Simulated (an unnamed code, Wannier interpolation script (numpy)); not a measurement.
**Strain and the Hall conductivities of MoW**

Aim: follow the Hall conductivities of MoW as the cell is strained.

Main program and level: unnamed code; PBE, plane waves, spinors with spin–orbit coupling; Wannier interpolation.

## (1) The starting structure

Symmetry: Cmmm, No. 65, orthorhombic system. The conventional cell has a = 3.159 Å, b = 4.469 Å, c = 4.487 Å, α = 90.00°, β = 90.00°, γ = 90.00°. Mo has 4 Mo at 2.74 Å and 4 W at 2.74 Å nearest. W has 4 W at 2.74 Å and 4 Mo at 2.74 Å nearest. Farther neighbours are not listed.

Coordinates:

```cif
data_structure
_symmetry_space_group_name_H-M 'Cmmm'
_symmetry_Int_Tables_number 65
_cell_length_a 3.1586
_cell_length_b 4.4686
_cell_length_c 4.4866
_cell_angle_alpha 90.000
_cell_angle_beta 90.000
_cell_angle_gamma 90.000
_cell_volume 63.33
loop_
_atom_site_label
_atom_site_type_symbol
_atom_site_symmetry_multiplicity
_atom_site_Wyckoff_symbol
_atom_site_fract_x
_atom_site_fract_y
_atom_site_fract_z
_atom_site_occupancy
Mo1 Mo 2 a 0.00000 0.00000 0.00000 1
W1 W 2 c 0.50000 0.00000 0.50000 1
```

The cell is taken from the Materials Project. The cell comes from a database of computed structures and need not be a phase that has been made.

## (2) Self-consistent run, the unnamed code

Without spin–orbit coupling the spin Hall conductivity of a non-magnetic crystal vanishes, so the run uses two-component states. It also sets the energy scale for the windows of the Wannier step. A path through the zone is solved too, as a test for the model.

Input file input.yaml:

```yaml
crystal:
  lattice:
    - [1.5792827, -2.23429939, 0.0]
    - [1.5792827, 2.23429939, 0.0]
    - [0.0, 0.0, 4.48659404]
  atoms:
    - { symbol: Mo, position: [0.0, 0.0, 0.0] }
    - { symbol: W, position: [0.5, 0.5, 0.5] }
kpoints:
  mp_grid: { grid: [8, 8, 5] }
  band_path:
    path:
      - [0.0, 0.0, 0.0]
      - [-0.5, 0.5, 0.0]
      - [-0.3749041967, 0.6250958033, 0.0]
      - [0.3749041967, 0.3749041967, 0.0]
      - [0.0, 0.0, 0.0]
      - [0.0, 0.0, 0.5]
    npoints: 15
scf:
  occupations: { method: fermi_dirac, width: 0.05 }
  n_extra_bands: 26
  max_iter: 120
hamiltonian:
  xc: pbe
magnetization:
  noncollinear: true
  spin_orbit: true
output:
  write_bands: true
  eigenvalues: true
checkpoint:
  write: ck
```

On the command line:

```console
> dft run input.yaml --threads 4 --pin off --max-ram 9216MiB --backend cpu --events-out ev --progress --plain --runs-dir out
```

Numbers of over 12 decimals in the logs are rounded to 6 here.

Output:

```text
scf.n_extra_bands = 26 over 28 filled bands (N_el = 28.0): the run solves 54 bands
Engine: dft, x86_64-unknown-linux-gnu
Pseudopotentials: kind: paw_fr
Pseudopotential: Mo, paw_fr, valence charge 14, recommended cutoff 420 eV (normal), Mo.paw#standard-fr
Pseudopotential: W, paw_fr, valence charge 14, recommended cutoff 420 eV (normal), W.paw#standard-fr
Functional definition: PBE
[...]
k-point 0: bands = [... 24 lower, 20.3315, 20.3315, 20.6316, 20.6316, 22.7454, 22.7454, 23.3443, 23.3443, ... 22 higher]
  k-point 1: bands = [... 24 lower, 20.3164, 20.3164, 20.9283, 20.9283, 21.6149, 21.6149, 23.1692, 23.1692, ... 22 higher]
  k-point 2: bands = [... 24 lower, 19.9931, 19.9931, 20.2323, 20.2323, 22.0993, 22.0993, 22.8369, 22.8369, ... 22 higher]
  k-point 62: bands = [... 24 lower, 20.0385, 20.0385, 21.8293, 21.8293, 22.0576, 22.0576, 22.6859, 22.6859, ... 22 higher]
[key lines of the parts left out:]
SCF converged after 8 iterations
Magnetization: |M| = 0.0000 μB,  M = (+0.0000, +0.0000, +0.0000) μB
Free energy (F): -15366.676765 eV
Fermi energy:    21.645633 eV
```

It took 5.5 s on 4 threads of Intel Xeon Platinum 8488C (Sapphire Rapids), shared host; peak memory 0.61 GiB; 21 s of CPU time.

This step gave:

```
Fermi energy : 21.65 eV
```

The run, held to time reversal, converged; its Fermi energy lies at 21.65 eV on this program's zero.

## (3) The Wannier set

Hall sums need up to millions of k-points, far too many to solve directly. Wannier functions carry the Hamiltonian from a coarse mesh to any point. States in the frozen window are kept exactly on the mesh, and the wide outer window gives the s and p orbitals states to project on.

Trial orbitals: Mo 5s, Mo 5p, Mo 4d, W 6s, W 6p and W 5d (36 spinor functions). The windows are counted from the Fermi energy of the run before: outer to 39.5 eV above it, frozen to 3.0 eV.

input.yaml, the sections that differ from step 2:

```yaml
kpoints:
  mp_grid: { grid: [8, 8, 5] }
checkpoint:
  read: ck
output:
  wannier:
    kmesh: [5, 5, 3]
    projections:
      - { species: Mo, l: s, shell: 5 }
      - { species: Mo, l: p, shell: 5 }
      - { species: Mo, l: d, shell: 4 }
      - { species: W, l: s, shell: 6 }
      - { species: W, l: p, shell: 6 }
      - { species: W, l: d, shell: 5 }
    seedname: w
    disentanglement: { window: [12.99, 61.11], frozen_window: [12.99, 24.65] }
# crystal, scf, hamiltonian, magnetization: as in step 2
```

Output:

```text
Mo: the file doesn't list 5p, so it is added from the neutral free atom; the dataset's partial waves leave at most 2.4e-3 of an orbital's norm unspanned inside its sphere
W: the file doesn't list 6p, so it is added from the neutral free atom; the dataset's partial waves leave at most 4.2e-4 of an orbital's norm unspanned inside its sphere
[...]
Crystal: 2 atoms, lattice volume = 31.663 Å³
[...]
k-point 0: bands = [... 24 lower, 20.3315, 20.3315, 20.6316, 20.6316, 22.7454, 22.7454, 23.3444, 23.3444, ... 22 higher]
  k-point 1: bands = [... 24 lower, 20.3164, 20.3164, 20.9283, 20.9283, 21.6149, 21.6149, 23.1693, 23.1693, ... 22 higher]
  k-point 2: bands = [... 24 lower, 19.9932, 19.9932, 20.2322, 20.2322, 22.0994, 22.0994, 22.8370, 22.8370, ... 22 higher]
  k-point 62: bands = [... 24 lower, 20.0385, 20.0385, 21.8293, 21.8293, 22.0576, 22.0576, 22.6859, 22.6859, ... 22 higher]
[key lines of the parts left out:]
SCF converged after 2 iterations
Magnetization: |M| = 0.0000 μB,  M = (+0.0000, +0.0000, +0.0000) μB
Free energy (F): -15366.676765 eV
Fermi energy:    21.645635 eV
```

It took 15 s on 4 threads; peak memory 0.82 GiB.

The run wrote the overlaps, projections and energies for the next step.

## (4) Interpolation on dense meshes

Now the model is summed over the zone. Several meshes show the convergence; the finer ones use the symmetry of the state to skip equivalent points.

A script picks the subspace from the projections, lowers the spread by a short descent, and takes spin and orbital operators from the orthonormalised projections. Pairs of states closer than 0.02 eV are damped in the spin and orbital sums (the key broadening serves the optics alone). Meshes are rounded to multiples of the Wannier mesh, and the results are averaged over the point group, which imposes its zeros and equalities. The tops of the windows are set anew from the energies on the Wannier mesh. The key l_leaves_out drops the listed p shells from the orbital operator. 

Input file berry.in:

```
seed = w
model = projections
fermi_energy = 21.64563
temperature = 300
threads = 4
electrons = 12
meshes = 20 20 12  40 40 24  60 60 36
reduce_mesh = true
outer_window = 12.99 58.61
frozen_window = 12.99 24.65
subspace_iterations = 15
spread_steps = 150
start = atomic
l_leaves_out = 2 5  # p shells of the metals
broadening = 0.2
bands_file = bands.tsv
path = 0 0 0  -0.5 0.5 0  -0.3749042 0.6250958 0  0.3749042 0.3749042 0  0 0 0  0 0 0.5
check_window = 1.5
```

On the command line:

```console
> python berry.py berry.in
```

Output:

```text
Wannier interpolation of Berry-phase quantities

 bands 86, functions 36, k-points 75 (5 5 3), neighbours 8
 states in the outer window: 60 to 68; frozen: 16 to 22
 subspace: Omega_I = 34.3336 A^2 after 15 iterations; least singular value of the projections 3.86e-02; spread descent 150 steps; share on the trial orbitals 0.9912
 total spread 41.9400 A^2
   n      centre (A)                     spread (A^2)
   1   -0.8287   -0.0090   -0.0152     1.2697
   2    0.8249    0.0051    0.0020     1.2680
   3    0.0009   -0.5133    0.6029     1.2849
   4   -0.0010    0.5725   -0.5891     1.3045
   5    0.8269   -0.0073   -0.0154     1.2637
   6   -0.8208    0.0021    0.0021     1.2612
[...]
sums are averaged over 16 operations of the point group (8 with time reversal)
 Fermi level of the model for 12 electrons at 300 K: 21.7217 eV (+76 meV from the typed one)

 bands on the path within 1.5 eV of the Fermi level: miss against the run's own, r.m.s. 40.4 meV, largest 173 meV (751 levels)
 model ready after 26 s

 anomalous Hall conductivity at the Fermi level (S/cm)
   mesh            T = 0: yz          zx          xy    |  T: yz          zx          xy       seconds   points summed
   20   20   12          0.0         0.0         0.0  |         0.0         0.0         0.0       4.5      4800
   40   40   24          0.0         0.0         0.0  |         0.0         0.0         0.0       6.9      7875
   60   60   36          0.0         0.0         0.0  |         0.0         0.0         0.0      18.7     22575
 mesh 20 20 12: spin Hall z:xy x:yz y:zx    -392.2    -611.3    -474.5; orbital    4327.9    4208.6    4401.2; Nernst   0.000   0.000   0.000
 mesh 40 40 24: spin Hall z:xy x:yz y:zx    -471.9    -585.4    -458.0; orbital    4321.4    4230.9    4298.8; Nernst   0.000   0.000   0.000
 mesh 60 60 36: spin Hall z:xy x:yz y:zx    -472.7    -563.1    -482.4; orbital    4340.3    4243.4    4277.1; Nernst   0.000   0.000   0.000
 largest part removed by the averaging on the shifted mesh 20 20 12 (noise of model and mesh): ahc 11, shc 32, ohc 152

 at the Fermi level, T = 300 K: states below 11.992, density of states 0.957 /eV a cell
[...]
plasma energies xx yy zz (eV):    7.572    7.430    7.432
[...]
spin Hall conductivity ((hbar/e) S/cm); rows current, columns field
   x         0.0        0.0        0.0
             0.0        0.0     -563.1
             0.0      474.4        0.0
   y         0.0        0.0      574.5
             0.0        0.0        0.0
          -482.4        0.0        0.0
   z         0.0     -472.7        0.0
           527.6        0.0        0.0
             0.0        0.0        0.0
 orbital (atom-centred) Hall conductivity ((hbar/e) S/cm); rows current, columns field
   x         0.0        0.0        0.0
             0.0        0.0     4243.4
             0.0    -4315.9        0.0
   y         0.0        0.0    -4368.2
             0.0        0.0        0.0
          4277.1        0.0        0.0
   z         0.0     4340.3        0.0
         -4302.9        0.0        0.0
             0.0        0.0        0.0
[...]
done after 56 s
```

Run time: 56 s. Hardware: 4 threads; peak memory 0.44 GiB.

Counting electrons on the dense mesh moves the Fermi energy by +76 meV from the typed one; the mesh and smearing of the self-consistent run and the miss of the model all enter. All sums of the script use the moved value.

The model follows the run's bands within 1.5 eV of the Fermi energy to 40 meV r.m.s. and 173 meV at worst, inside the 50 and 400 meV that were set as limits.

On the meshes from coarse to fine the spin Hall component z:xy at 300 K reads -392, -472 and -473 (hbar/e) S/cm. The last step changes it by under 1 %.

T = 300 K, mesh [60, 60, 36]. Table of spin Hall conductivity by shift of the Fermi energy, zero at the neutral filling; values in (hbar/e) S/cm:

```csv
shift of the Fermi energy (eV),z:xy,x:yz,y:zx
-1.50,-370,-433,-348
-1.40,-501,-458,-452
-1.35,-494,-486,-512
-1.25,-529,-527,-613
-1.20,-609,-573,-636
-1.10,-707,-643,-710
-1.00,-746,-687,-738
-0.95,-754,-697,-734
-0.85,-738,-690,-711
-0.75,-717,-675,-699
-0.70,-729,-683,-714
-0.60,-753,-699,-741
-0.55,-750,-699,-719
-0.45,-694,-652,-605
-0.35,-608,-653,-568
-0.30,-569,-642,-562
-0.20,-510,-615,-527
-0.10,-462,-601,-495
-0.05,-469,-575,-498
0.00,-473,-563,-482
0.05,-498,-565,-455
0.10,-546,-564,-418
0.20,-570,-551,-371
0.30,-598,-520,-387
0.35,-547,-508,-386
0.45,-452,-471,-420
0.55,-401,-426,-420
0.60,-383,-394,-413
0.70,-358,-362,-424
0.75,-349,-360,-417
0.85,-344,-354,-400
0.95,-344,-333,-402
1.00,-353,-341,-395
1.10,-351,-352,-379
1.20,-330,-338,-326
1.25,-305,-328,-306
1.35,-253,-241,-246
1.40,-238,-175,-199
1.50,-94.9,14,-157
```

## (5) Self-consistent run, the unnamed code

The cell is changed (volume strain -0.060, counted from the unstrained cell), and the chain is run anew.

The cell differs from the one that the last finished run ended in (a 2.736 → 2.680 Å, b 2.736 → 2.680 Å, c 4.487 → 4.395 Å).

input.yaml, the sections that differ from step 3:

```yaml
crystal:
  lattice:
    - [1.54704339, -2.18868865, 0.0]
    - [1.54704339, 2.18868865, 0.0]
    - [0.0, 0.0, 4.3950052]
  atoms:
    - { symbol: Mo, position: [0.0, 0.0, 0.0] }
    - { symbol: W, position: [0.5, 0.5, 0.5] }
kpoints:
  mp_grid: { grid: [8, 8, 5] }
  band_path:
    path:
      - [0.0, 0.0, 0.0]
      - [-0.5, 0.5, 0.0]
      - [-0.3749041954, 0.6250958046, 0.0]
      - [0.3749041954, 0.3749041954, 0.0]
      - [0.0, 0.0, 0.0]
      - [0.0, 0.0, 0.5]
    npoints: 15
output:
  write_bands: true
  eigenvalues: true
checkpoint:
  write: ck
# scf, hamiltonian, magnetization: as in step 3
```

On the command line:

```console
> dft run input.yaml --threads 4 --pin off --max-ram 9216MiB --backend cpu --events-out ev --progress --plain --runs-dir out
```

Output:

```text
[...]
Crystal: 2 atoms, lattice volume = 29.763 Å³
Basis set: ecut = 420 eV, 609 PW (Γ)
Bands: 54, of which v1, the nominal top of the filled ones, is band 28 counted from 1 (27 counted from 0)
Symmetry: 8 space group operations + 8 with time reversal
[...]
k-points: 63 of 320
Projection manifold: j_resolved (fully-relativistic pseudo-atomic orbitals)
[...]
k-point 0: bands = [... 24 lower, 21.8050, 21.8050, 22.1061, 22.1061, 24.5718, 24.5718, 25.0622, 25.0622, ... 22 higher]
  k-point 1: bands = [... 24 lower, 21.7810, 21.7810, 22.4384, 22.4384, 23.3518, 23.3518, 24.8524, 24.8524, ... 22 higher]
  k-point 2: bands = [... 24 lower, 21.4544, 21.4544, 21.7786, 21.7786, 23.7183, 23.7183, 24.4917, 24.4917, ... 22 higher]
  k-point 62: bands = [... 24 lower, 21.4778, 21.4778, 23.4079, 23.4079, 23.6726, 23.6726, 24.3515, 24.3515, ... 22 higher]
[key lines of the parts left out:]
SCF converged after 8 iterations
Magnetization: |M| = 0.0000 μB,  M = (+0.0000, +0.0000, +0.0000) μB
Free energy (F): -15366.527606 eV
Fermi energy:    23.270505 eV
```

Run time: 6.1 s. Hardware: 4 threads; peak memory 0.59 GiB.

Numbers from this step:

- Fermi energy: 23.27 eV

The run, held to time reversal, converged; its Fermi energy lies at 23.27 eV on this program's zero.

## (6) Wannier functions

The Wannier step is made anew for this run.

Trial orbitals: Mo 5s, Mo 5p, Mo 4d, W 6s, W 6p and W 5d (36 spinor functions). The windows are counted from the Fermi energy of the run before: outer to 41.1 eV above it, frozen to 3.0 eV.

input.yaml, the sections that differ from step 5:

```yaml
kpoints:
  mp_grid: { grid: [8, 8, 5] }
checkpoint:
  read: ck
output:
  wannier:
    kmesh: [5, 5, 3]
    projections:
      - { species: Mo, l: s, shell: 5 }
      - { species: Mo, l: p, shell: 5 }
      - { species: Mo, l: d, shell: 4 }
      - { species: W, l: s, shell: 6 }
      - { species: W, l: p, shell: 6 }
      - { species: W, l: d, shell: 5 }
    seedname: w
    disentanglement: { window: [14.3, 64.39], frozen_window: [14.3, 26.27] }
# crystal, scf, hamiltonian, magnetization: as in step 5
```

Output:

```text
[...]
Crystal: 2 atoms, lattice volume = 29.763 Å³
Basis set: ecut = 420 eV, 609 PW (Γ)
Bands: 54, of which v1, the nominal top of the filled ones, is band 28 counted from 1 (27 counted from 0)
Symmetry: 8 space group operations + 8 with time reversal
[...]
k-points: 63 of 320
Projection manifold: j_resolved (fully-relativistic pseudo-atomic orbitals)
[...]
k-point 0: bands = [... 24 lower, 21.8050, 21.8050, 22.1062, 22.1062, 24.5718, 24.5718, 25.0623, 25.0623, ... 22 higher]
  k-point 1: bands = [... 24 lower, 21.7810, 21.7810, 22.4385, 22.4385, 23.3518, 23.3518, 24.8526, 24.8526, ... 22 higher]
  k-point 2: bands = [... 24 lower, 21.4545, 21.4545, 21.7786, 21.7786, 23.7184, 23.7184, 24.4918, 24.4918, ... 22 higher]
  k-point 62: bands = [... 24 lower, 21.4778, 21.4778, 23.4079, 23.4079, 23.6726, 23.6726, 24.3515, 24.3515, ... 22 higher]
[key lines of the parts left out:]
SCF converged after 2 iterations
Magnetization: |M| = 0.0000 μB,  M = (+0.0000, +0.0000, +0.0000) μB
Free energy (F): -15366.527606 eV
Fermi energy:    23.270539 eV
```

Run time: 15 s. Hardware: 4 threads; peak memory 0.82 GiB.

The run wrote the overlaps, projections and energies for the next step.

## (7) Berry-phase sums

The script again builds its own model from the overlaps and sums it.

Input file berry.in:

```
seed = w
model = projections
fermi_energy = 23.27050
temperature = 300
threads = 4
electrons = 12
meshes = 20 20 12  40 40 24  60 60 36
reduce_mesh = true
outer_window = 14.3 61.94
frozen_window = 14.3 26.27
subspace_iterations = 15
spread_steps = 150
start = atomic
l_leaves_out = 2 5  # p shells of the metals
broadening = 0.1
bands_file = bands.tsv
path = 0 0 0  -0.5 0.5 0  -0.3749042 0.6250958 0  0.3749042 0.3749042 0  0 0 0  0 0 0.5
check_window = 1.5
```

On the command line:

```console
> python berry.py berry.in
```

Output:

```text
Wannier interpolation of Berry-phase quantities

 bands 86, functions 36, k-points 75 (5 5 3), neighbours 8
 states in the outer window: 60 to 68; frozen: 16 to 22
 subspace: Omega_I = 33.7185 A^2 after 15 iterations; least singular value of the projections 3.41e-02; spread descent 150 steps; share on the trial orbitals 0.9908
 total spread 40.9839 A^2
   n      centre (A)                     spread (A^2)
   1    0.8154   -0.0001   -0.0003     1.2317
   2   -0.8154    0.0002    0.0002     1.2317
   3    0.0000    0.5732   -0.5779     1.2658
   4    0.0000   -0.5752    0.5759     1.2655
   5   -0.8154   -0.0002   -0.0002     1.2317
   6    0.8153    0.0001    0.0001     1.2316
[...]
sums are averaged over 16 operations of the point group (8 with time reversal)
 Fermi level of the model for 12 electrons at 300 K: 23.3264 eV (+56 meV from the typed one)

 bands on the path within 1.5 eV of the Fermi level: miss against the run's own, r.m.s. 46.9 meV, largest 168 meV (617 levels)
 model ready after 26 s

 anomalous Hall conductivity at the Fermi level (S/cm)
   mesh            T = 0: yz          zx          xy    |  T: yz          zx          xy       seconds   points summed
   20   20   12          0.0         0.0         0.0  |         0.0         0.0         0.0       4.3      4800
   40   40   24          0.0         0.0         0.0  |         0.0         0.0         0.0       7.2      7875
   60   60   36          0.0         0.0         0.0  |         0.0         0.0         0.0      18.8     22575
 mesh 20 20 12: spin Hall z:xy x:yz y:zx    -442.9    -556.2    -463.4; orbital    4477.9    4383.6    4608.5; Nernst   0.000   0.000   0.000
 mesh 40 40 24: spin Hall z:xy x:yz y:zx    -486.0    -536.3    -468.2; orbital    4482.4    4407.4    4513.6; Nernst   0.000   0.000   0.000
 mesh 60 60 36: spin Hall z:xy x:yz y:zx    -450.9    -526.9    -487.9; orbital    4495.8    4409.7    4482.7; Nernst   0.000   0.000   0.000
 largest part removed by the averaging on the shifted mesh 20 20 12 (noise of model and mesh): ahc 0, shc 25, ohc 166

 at the Fermi level, T = 300 K: states below 11.993, density of states 0.966 /eV a cell
[...]
plasma energies xx yy zz (eV):    8.620    8.789    8.048
[...]
spin Hall conductivity ((hbar/e) S/cm); rows current, columns field
   x         0.0        0.0        0.0
             0.0        0.0     -526.9
             0.0      462.2        0.0
   y         0.0        0.0      534.5
             0.0        0.0        0.0
          -487.9        0.0        0.0
   z         0.0     -450.9        0.0
           513.2        0.0        0.0
             0.0        0.0        0.0
 orbital (atom-centred) Hall conductivity ((hbar/e) S/cm); rows current, columns field
   x         0.0        0.0        0.0
             0.0        0.0     4409.7
             0.0    -4495.4        0.0
   y         0.0        0.0    -4544.3
             0.0        0.0        0.0
          4482.7        0.0        0.0
   z         0.0     4495.8        0.0
         -4442.4        0.0        0.0
             0.0        0.0        0.0
[...]
done after 56 s
```

It took 56 s on 4 threads; peak memory 0.43 GiB; 2.6 min of CPU time.

Counting electrons on the dense mesh moves the Fermi energy by +56 meV from the typed one; the mesh and smearing of the self-consistent run and the miss of the model all enter. All sums of the script use the moved value.

The model follows the run's bands within 1.5 eV of the Fermi energy to 47 meV r.m.s. and 168 meV at worst, inside the 50 and 400 meV that were set as limits.

On the meshes from coarse to fine the spin Hall component z:xy at 300 K reads -443, -486 and -451 (hbar/e) S/cm. The last step changes it by about 8 %.

(Part 1 of 2 ends here.)

[Logs and program files are shortened in this print: banners, set-up blocks, solver, clock and traceback lines can be left out without a mark of their own.]

[Logs are printed without paths, hosts, clocks, repeated set-up lines and the standing remarks that a program may print on its own settings, such as how far it seeks lower states.]

[Hosts, paths, dates, database ids (printed as entryN), source tags and the programs' standing remarks are cut or masked in the printed files.]

[Where a cell is said to come from a database of computed structures, the database is the Materials Project.]

[Lattice constants of own cells that a recipe calls measured were typed without a cited source.]
